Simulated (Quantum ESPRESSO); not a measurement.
# ZnSe (Stilleite): potentials for phonons

Wanted: the same phonon run on ZnSe (Stilleite) at several levels.

Main program and level: Quantum ESPRESSO 7.5; DFT LDA, scalar-relativistic, plane waves, JTH PAW pseudopotentials.

The experiments to compare with:

“Phonon-based partition of (ZnSe-like) semiconductor mixed crystals on approach to their pressure-induced structural transition” (2020, arxiv:2008.07187) quotes from earlier work for ZnSe, zincblende (pure ZnSe, earlier work): Raman mode (TO) about 207 cm⁻¹ [Literature Raman frequency quoted as a normalising parameter in the cross-section model].

Report form: the programs' logs are mostly left out.

**1. Starting point**

Symmetry: F-43m, No. 216, cubic system. The conventional cell has a = 5.668 Å, b = 5.668 Å, c = 5.668 Å, α = 90.00°, β = 90.00°, γ = 90.00°. Nearest to Zn lie 4 Se at 2.45 Å. Nearest to Se lie 4 Zn at 2.45 Å. Farther neighbours and most contacts between anions are not listed.

**2. A probe with smearing**

A cheap run with smearing and empty bands tells whether the crystal has a gap, which decides between fixed occupations and smearing later on.

probe.in reads:

```
 &control
    calculation='scf',
    prefix='x',
    outdir='./tmp',
    pseudo_dir='./pseudo',
    tprnfor=.true.,
    tstress=.true.,
    verbosity='high',
 /
 &system
    ibrav=0,
    nat=2,
    ntyp=2,
    ecutwfc=50.0,
    ecutrho=250.0,
    occupations='smearing',
    smearing='gaussian',
    degauss=0.01,
 /
 &electrons
    conv_thr=1.0d-07,
    mixing_beta=0.7,
    electron_maxstep=100,
 /
ATOMIC_SPECIES
 Zn     65.3800  Zn.upf
 Se     78.9710  Se.upf
CELL_PARAMETERS angstrom
     0.000000000    2.833800000    2.833800000
     2.833800000    0.000000000    2.833800000
     2.833800000    2.833800000    0.000000000
ATOMIC_POSITIONS crystal
 Zn     0.000000000   0.000000000   0.000000000
 Se     0.250000000   0.250000000   0.250000000
K_POINTS automatic
 6 6 6 0 0 0
```

Started as:

```console
> OMP_NUM_THREADS=1 mpirun -n 4 pw.x -nk 4 -in probe.in > probe.out
```

The job ended after 3.7 s (4 MPI ranks of Arm Neoverse V1, shared host; 14 s of CPU time).

Read from the output:

```yaml
volume_per_atom: 22.76 Å³
pressure: -2.54 GPa
gap_on_the_k_mesh: 1.032 eV
```

A gap of 1.0 eV opens on this mesh, so the crystal is taken as an insulator; the start stands at -2.5 GPa.

**3. Relaxing the cell and atoms**

The relaxation runs at a cutoff a fifth above that of the response, since stress converges more slowly with the basis than frequencies do. Forces and stress are brought to rest with tight thresholds.

relax.in reads:

```
 &control
    calculation='vc-relax',
    prefix='x',
    outdir='./tmp',
    pseudo_dir='./pseudo',
    tprnfor=.true.,
    tstress=.true.,
    forc_conv_thr=2.0d-05,
    etot_conv_thr=1.0d-07,
    nstep=40,
 /
 &system
    ibrav=0,
    nat=2,
    ntyp=2,
    ecutwfc=60,
    ecutrho=300.0,
    occupations='fixed',
    nbnd=11,
 /
 &electrons
    conv_thr=1.0d-11,
    mixing_beta=0.7,
    electron_maxstep=100,
 /
 &ions
 /
 &cell
    press_conv_thr=0.2,
 /
ATOMIC_SPECIES
 Zn     65.3800  Zn.upf
 Se     78.9710  Se.upf
CELL_PARAMETERS angstrom
     0.000000000    2.833800000    2.833800000
     2.833800000    0.000000000    2.833800000
     2.833800000    2.833800000    0.000000000
ATOMIC_POSITIONS crystal
 Zn     0.000000000   0.000000000   0.000000000
 Se     0.250000000   0.250000000   0.250000000
K_POINTS automatic
 8 8 8 0 0 0
```

Started as:

```console
> OMP_NUM_THREADS=1 mpirun -n 4 pw.x -nk 4 -in relax.in > relax.out
```

Run time: 77 s. Hardware: 4 MPI ranks; 5.1 min of CPU time.

Step by step:

```csv
step,energy less that of the first step (eV),largest force (eV/Å),pressure (GPa),volume (Å³)
1,0.0000,0.0000,-3.46,45.51
2,-0.0147,0.0000,-2.43,44.71
3,-0.0264,0.0000,-0.69,43.53
4,-0.0273,0.0000,0.05,43.08
5,-0.0273,0.0000,0.00,43.11
6,-0.0273,0.0000,0.00,43.11
7,-0.0266,0.0000,0.00,43.11
```

```csv
"conventional cell, symmetrised",before,after,change
a (Å),5.668,5.566,-1.8 %
b (Å),5.668,5.566,-1.8 %
c (Å),5.668,5.566,-1.8 %
volume (Å³/atom),22.76,21.56,-5.3 %
```

Final coordinates:

```
Zn Se
1.0
     0.00000    2.78307    2.78307
     2.78307    0.00000    2.78307
     2.78307    2.78307    0.00000
Zn Se
1 1
Direct
  0.00000 0.00000 0.00000
  0.25000 0.25000 0.25000
```

The last row of the table of steps is pw.x's closing run on a basis chosen anew for the final cell, so its energy can jump.

Read from the output:

| Item | Value |
| --- | --- |
| volume per atom | 21.56 Å³ |
| pressure | -0.004 GPa |
| gap on the k-mesh | 1.256 eV |

The volume changes by -5.3 % from the cell with which this run began.

**4. Ground state**

The response is built on this ground state, so it is converged far tighter than an energy would need. With a gap, occupations are fixed, which also allows the response to an electric field.

scf.in reads:

```
 &control
    calculation='scf',
    prefix='x',
    outdir='./tmp',
    pseudo_dir='./pseudo',
    tprnfor=.true.,
    tstress=.true.,
 /
 &system
    ibrav=0,
    nat=2,
    ntyp=2,
    ecutwfc=50.0,
    ecutrho=250.0,
    occupations='fixed',
    nbnd=11,
 /
 &electrons
    conv_thr=1.0d-12,
    mixing_beta=0.7,
    electron_maxstep=100,
 /
ATOMIC_SPECIES
 Zn     65.3800  Zn.upf
 Se     78.9710  Se.upf
CELL_PARAMETERS angstrom
     0.000000000    2.783066701    2.783066701
     2.783066701    0.000000000    2.783066701
     2.783066701    2.783066701    0.000000000
ATOMIC_POSITIONS crystal
 Zn     0.000000000   0.000000000   0.000000000
 Se     0.250000000   0.250000000   0.250000000
K_POINTS automatic
 8 8 8 0 0 0
```

Started as:

```console
> OMP_NUM_THREADS=1 mpirun -n 4 pw.x -nk 4 -in scf.in > scf.out
```

It took 6.8 s on 4 MPI ranks; 27 s of CPU time.

Read from the output:

| Item | Value |
| --- | --- |
| pressure | 0.034 GPa |

The cell stands at 0.034 GPa, close enough for phonons.

**5. Linear response at Γ**

At q = 0 one unit cell holds all displacements; symmetry groups them into irreducible representations that are solved one by one. The response to a field gives ε∞ and the Born charges, which polar modes need.

ph.in reads:

```
phonons
 &inputph
    prefix='x',
    outdir='./tmp',
    fildyn='g.dyn',
    tr2_ph=1.0d-18,
    epsil=.true.,
 /
0.000000000000 0.000000000000 0.000000000000
```

Started as:

```console
> OMP_NUM_THREADS=1 mpirun -n 4 ph.x -nk 4 -in ph.in > ph.out
```

The job ended after 98 s (4 MPI ranks).

This step gave:

| Item | Value |
| --- | --- |
| miss of the charge sum rule | 0.04813 e |
| largest acoustic frequency at the zone centre before the sum rule | 3.47 cm⁻¹ |
| highest optical zone-centre mode (no LO-TO term) | 219.2 cm⁻¹ |
| lowest optical zone-centre mode | 219.2 cm⁻¹ |
| mean high-frequency dielectric constant | 8.144 |
| largest Born charge in size (third of the trace) | 2.035 e |

Born charge (rows field, columns displacement), before the sum rule (e), principal values of the symmetric part by kind of site:

```csv
atom,atoms with these values,low,middle,high,mean
Zn1,1,1.99,1.99,1.99,1.99
Se2,1,-2.04,-2.04,-2.04,-2.04
```

In full for Se2:

```
-2.04  0.00  0.00
 0.00 -2.04  0.00
 0.00  0.00 -2.04
```

High-frequency dielectric tensor:

```
8.14 0.00 0.00
0.00 8.14 0.00
0.00 0.00 8.14
```

The acoustic modes at Γ come out as far as 3.5 cm⁻¹ from zero, where they should vanish, a small numerical error; the Born charges miss their sum rule by 0.048 e, which is fair.

**6. Modes with the sum rule**

A rigid shift of the crystal must cost nothing, but grids and finite bases break this; the acoustic sum rule is imposed before the matrix is diagonalised again. With Born charges the intensities follow, and the static dielectric tensor.

dynmat.in reads:

```
 &input
    fildyn='g.dyn',
    asr='simple',
    fileig='dynmat.eig',
    lperm=.true.,
 /
```

Started as:

```console
> dynmat.x -in dynmat.in > dynmat.out
```

Run time: 0.45 s. Hardware: 1 thread.

This step gave:

```
mean static dielectric constant : 10.83
```

Unit eigenvectors of the mass-weighted matrix after the sum rule; no LO-TO term. The modes at Γ (shares of kinetic energy by element, %):

```csv
mode,frequency (cm⁻¹),symmetry,Zn %,Se %
1,0.0,acoustic,45,55
2,0.0,acoustic,45,55
3,0.0,acoustic,45,55
4,219.2,T2,55,45
5,219.2,T2,55,45
6,219.2,T2,55,45
```

Displacements in mode 5 (219.2 cm⁻¹), the largest set to 1:
```
Zn1  0.00  0.00  1.00
Se2  0.00  0.00 -0.83
```

Degenerate modes summed, no LO-TO term. Infrared lines, with heights relative to the strongest:

```csv
position (cm⁻¹),lines merged,label,"IR intensity, relative"
219,3,T2,100
```

Static dielectric tensor (ions relaxed, fixed cell):

```
10.83  0.00  0.00
 0.00 10.83  0.00
 0.00  0.00 10.83
```

The rule moves no optical mode by more than 0.1 cm⁻¹.

**7. Modes along a direction of q (1 0 0)**

A longitudinal polar mode sets up a macroscopic field that stiffens it; the term hangs on the direction from which q goes to zero.

dynmat.in reads:

```
 &input
    fildyn='g.dyn',
    asr='simple',
    fileig='dynmat.eig',
    q(1)=1.0,
    q(2)=0.0,
    q(3)=0.0,
 /
```

Started as:

```console
> dynmat.x -in dynmat.in > dynmat.out
```

It took 0.45 s on 1 thread.

Numbers from this step:

* highest mode moved by the LO-TO term: 252.7 cm⁻¹

Zone-centre frequencies as printed; negative means imaginary. Modes:

```csv
mode,frequency (cm⁻¹)
1,0
2,0
3,0
4,219.2
5,219.2
6,252.7
```

The field moves one mode, from 219 to 253 cm⁻¹; the others stay.

**8. Relaxation, LDA, GBRV ultrasoft**

Each level has its own equilibrium cell, and frequencies belong to that cell.

The potential files change with the level, under the same file names as before.

This step: DFT LDA, scalar-relativistic, plane waves, GBRV ultrasoft pseudopotentials (Quantum ESPRESSO 7.5).

Changes to relax.in since step 3:

```diff
@@ -15,6 +15,6 @@
     ntyp=2,
-    ecutwfc=60,
-    ecutrho=300.0,
+    ecutwfc=54,
+    ecutrho=324.0,
     occupations='fixed',
-    nbnd=11,
+    nbnd=15,
  /
@@ -34,5 +34,5 @@
 CELL_PARAMETERS angstrom
-     0.000000000    2.833800000    2.833800000
-     2.833800000    0.000000000    2.833800000
-     2.833800000    2.833800000    0.000000000
+     0.000000000    2.783066701    2.783066701
+     2.783066701    0.000000000    2.783066701
+     2.783066701    2.783066701    0.000000000
 ATOMIC_POSITIONS crystal
```

Started as:

```console
> OMP_NUM_THREADS=1 mpirun -n 4 pw.x -nk 4 -in relax.in > relax.out
```

It took 27 s on 4 MPI ranks; 1.8 min of CPU time.

Little changed from the start: no atom moved by 0.005 Å and no cell edge by 0.1 %.

This step gave:

* volume per atom: 21.59 Å³
* pressure: 0.002 GPa
* gap on the k-mesh: 1.239 eV

**9. Self-consistent run for the response, LDA, GBRV ultrasoft**

Changes to scf.in since step 4:

```diff
@@ -12,6 +12,6 @@
     ntyp=2,
-    ecutwfc=50.0,
-    ecutrho=250.0,
+    ecutwfc=45.0,
+    ecutrho=270.0,
     occupations='fixed',
-    nbnd=11,
+    nbnd=15,
  /
@@ -26,5 +26,5 @@
 CELL_PARAMETERS angstrom
-     0.000000000    2.783066701    2.783066701
-     2.783066701    0.000000000    2.783066701
-     2.783066701    2.783066701    0.000000000
+     0.000000000    2.784399078    2.784399078
+     2.784399078    0.000000000    2.784399078
+     2.784399078    2.784399078    0.000000000
 ATOMIC_POSITIONS crystal
```

Started as:

```console
> OMP_NUM_THREADS=1 mpirun -n 4 pw.x -nk 4 -in scf.in > scf.out
```

It took 5.7 s on 4 MPI ranks.

This step gave:

```yaml
pressure: -0.1690 GPa
gap_on_the_k_mesh: 1.238 eV
```

**10. Zone-centre response, LDA, GBRV ultrasoft**

It starts from a fresh copy of the ground state of step 9.

ph.in is that of step 5.

Started as:

```console
> OMP_NUM_THREADS=1 mpirun -n 4 ph.x -nk 4 -in ph.in > ph.out
```

It took 1.8 min on 4 MPI ranks.

Read from the output:

| Item | Value |
| --- | --- |
| miss of the charge sum rule | 0.05553 e |
| largest acoustic frequency at the zone centre before the sum rule | -8.39 cm⁻¹ |
| highest optical zone-centre mode (no LO-TO term) | 218.5 cm⁻¹ |
| lowest optical zone-centre mode | 218.5 cm⁻¹ |
| mean high-frequency dielectric constant | 8.393 |
| largest Born charge in size (third of the trace) | 2.037 e |

Born charge (rows field, columns displacement), before the sum rule (e), principal values of the symmetric part by kind of site:

```csv
atom,atoms with these values,low,middle,high,mean
Zn1,1,1.98,1.98,1.98,1.98
Se2,1,-2.04,-2.04,-2.04,-2.04
```

In full for Se2:

```
-2.04  0.00  0.00
 0.00 -2.04  0.00
 0.00  0.00 -2.04
```

The acoustic modes at Γ come out as far as 8.4 cm⁻¹ from zero, where they should vanish, a small numerical error; the Born charges miss their sum rule by 0.056 e, too much: mesh or cutoff is short for the field response.

**11. Modes with the sum rule, LDA, GBRV ultrasoft**

dynmat.in reads:

```
 &input
    fildyn='g.dyn',
    asr='simple',
    fileig='dynmat.eig',
    lperm=.true.,
 /
```

Started as:

```console
> dynmat.x -in dynmat.in > dynmat.out
```

It took 0.45 s on 1 thread.

Read from the output:

- highest optical zone-centre mode (no LO-TO term): 218.7 cm⁻¹
- lowest optical zone-centre mode: 218.7 cm⁻¹
- mean static dielectric constant: 11.08

Unit eigenvectors of the mass-weighted matrix after the sum rule; no LO-TO term. Modes at Γ, with each element's share of the kinetic energy:

```csv
mode,frequency (cm⁻¹),symmetry,Zn %,Se %
1,0.0,acoustic,45,55
2,0.0,acoustic,45,55
3,0.0,acoustic,45,55
4,218.7,T2,55,45
5,218.7,T2,55,45
6,218.7,T2,55,45
```

With LDA and GBRV ultrasoft the highest optical mode lies at 219 cm⁻¹, -0.2 % from the first level, in a cell 0.1 % larger.

**12. Modes along a direction of q (0 0 1)**

dynmat.in reads:

```
 &input
    fildyn='g.dyn',
    asr='simple',
    fileig='dynmat.eig',
    q(1)=0.0,
    q(2)=0.0,
    q(3)=1.0,
 /
```

Started as:

```console
> dynmat.x -in dynmat.in > dynmat.out
```

It took 0.45 s on 1 thread.

Read from the output:

* highest mode moved by the LO-TO term: 251.3 cm⁻¹

Zone-centre frequencies as printed; negative means imaginary. Modes:

```csv
mode,frequency (cm⁻¹)
1,0
2,0
3,0
4,218.7
5,218.7
6,251.3
```

The field moves one mode, from 219 to 251 cm⁻¹; the others stay.

**13. All levels side by side**

Simple sum rule. Levels:

```csv
functional,potentials,ecutwfc (Ry),k mesh,volume (Å³/atom),pressure (GPa),gap (eV),optical mode 1 (cm⁻¹),optical mode 2 (cm⁻¹),optical mode 3 (cm⁻¹),mean ε∞,CPU time (s)
LDA,JTH PAW,50,8x8x8,21.56,0.03,1.256,219.2,219.2,219.2,8.144,418.2
LDA,GBRV ultrasoft,45,8x8x8,21.59,-0.17,1.238,218.7,218.7,218.7,8.393,465.4
```

**14. Summary of results**

```
space group after relaxation                                                        : F-43m
volume per atom                                                                     : 21.6 Å³
gap on the k-mesh                                                                   : 1.26 eV
highest optical zone-centre mode (no LO-TO term)                                    : 219.2 cm⁻¹
highest mode moved by the LO-TO term                                                : 252.7 cm⁻¹
mean high-frequency dielectric constant                                             : 8.14
largest Born charge in size (third of the trace)                                    : 2.04 e
mean static dielectric constant                                                     : 10.8
imaginary optical modes at the zone centre, first level (no q mesh in this session) : none
highest listed optical mode, LDA with JTH PAW                                       : 219.2 cm⁻¹
highest listed optical mode, LDA with GBRV ultrasoft                                : 218.7 cm⁻¹
```

What this shows: Counted from their means, the levels span 0.1 % in volume and 0.2 % in the highest listed mode, with one functional throughout. Left out of this account: PBE with JTH PAW, since it is gradient-corrected and no frozen-mode check or second program bears its response out. What is said of the levels holds for those shown. At the LDA level the optical modes of ZnSe (Stilleite) at the zone centre (no LO-TO term) lie at 219 cm⁻¹. Along the directions run, the highest mode that the macroscopic field moves lies at 253 cm⁻¹. Lattice motion raises the mean dielectric constant from 8.144 to 10.83. The Born charge of Se is -2.035 e against a formal charge of -2, close to the ionic value. The Lyddane-Sachs-Teller relation holds: (ωLO/ωTO)² is 1.33 and ε₀/ε∞ is 1.33. These are harmonic frequencies at zero temperature: anharmonic shifts and linewidths and thermal expansion are left out. The LDA runs differ in the fit of the correlation energy, Perdew-Zunger in some and Perdew-Wang in others.

Computed beside measured:

```
             quantity  measured  LDA JTH, Quantum ESPRESSO  LDA GBRV ultrasoft, Quantum ESPRESSO
Raman mode, TO (cm⁻¹)       207               219 (+5.9 %)                          219 (+5.7 %)
```

Measured values from arxiv:2008.07187 (2020).

Verdict: The Raman mode is off by +5.9 % at LDA JTH, Quantum ESPRESSO: fair agreement. The grades are ours: good and fair within 3 and 7 % for the Raman mode. Zero-point motion and thermal expansion are not in the computed Raman mode.

[Host names and launcher messages were left out of these logs when they were recorded.]

[Logs are printed without paths, hosts, clocks, repeated set-up lines and the standing remarks that a program may print on its own settings, such as how far it seeks lower states.]

[Hosts, paths, dates, database ids (printed as entryN), source tags and the programs' standing remarks are cut or masked in the printed files.]
